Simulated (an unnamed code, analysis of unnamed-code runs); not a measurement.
```
! title: A hop of O in LaScO3 (Pnma), charge +2
! method: plane-wave PAW DFT, PBE; relaxation of all atoms of a defect supercell at fixed charge in a uniform background (and 3 further levels or steps)
! program: unnamed code
! settings of one run: cutoff 420 eV, 1×1×1 k-mesh, hop length ideal 3.0469 Å
! cost: 5 runs, 14 min in all on 4 threads of Arm Neoverse N1, shared host (the runs of this entry)
! notes: The cell carries charge +2 in a uniform background. One k-point samples the zone, so gaps and level spacings can miss the band edges. Keep in mind: sampling at the zone centre alone can move energies of charged and open-shell states by tenths of an eV or more in cells of this size; periodic copies of the defect are only 8.2 Å apart; spin–orbit coupling, which can matter with heavy atoms, is left out.
! barrier forward: 1.03 eV
! barrier backward: 0.87 eV
! end less start: 0.16 eV
! hop length: 2.77 Å
! band iterations, as the log counts them: 15
! saddle search from image 2: 1.03 eV
CELL_PARAMETERS angstrom
0.00000 8.14383 5.69789
5.83497 0.00000 5.69789
5.83497 8.14383 0.00000
ATOMIC_POSITIONS crystal
La 0.16220 0.83867 0.10273
La 0.65414 0.37039 0.59989
La 0.35210 0.13792 0.38940
La 0.85894 0.66174 0.88799
La 0.14868 0.35562 0.11240
La 0.63983 0.84462 0.60677
La 0.33530 0.66931 0.39602
La 0.84888 0.13904 0.89622
Sc 0.25183 0.75100 0.74720
Sc 0.77879 0.23983 0.23038
Sc 0.23233 0.24183 0.77293
Sc 0.74999 0.75159 0.24959
Sc 0.00351 0.49879 0.50273
Sc 0.49916 0.00431 0.99348
Sc 0.98582 0.00559 0.50214
Sc 0.50887 0.49720 0.00111
O 0.31482 0.59594 0.93547
O 0.78735 0.10258 0.45421
O 0.10543 0.30539 0.64976
O 0.59009 0.81985 0.15804
O 0.91260 0.68342 0.33992
O 0.18004 0.90681 0.56469
O 0.69520 0.40398 0.06225
O 0.20194 0.52524 0.73608
O 0.66474 0.03372 0.28405
O 0.03385 0.16578 0.03124
O 0.53000 0.68069 0.52817
O 0.27808 0.52822 0.27508
O 0.77752 0.01787 0.78074
O 0.02502 0.27489 0.42296
O 0.52109 0.77672 0.92483
O 0.33390 0.98795 0.70491
O 0.80420 0.47038 0.24598
O 0.40652 0.19633 0.83827
O 0.97514 0.81835 0.97180
O 0.22538 0.96552 0.23241
O 0.73116 0.46654 0.72811
O 0.46534 0.22998 0.07569
O 0.97265 0.72663 0.57622
```

[Logs are printed without paths, hosts, clocks, repeated set-up lines and the standing remarks that a program may print on its own settings, such as how far it seeks lower states.]

[Hosts, paths, dates, database ids (printed as entryN), source tags and the programs' standing remarks are cut or masked in the printed files.]
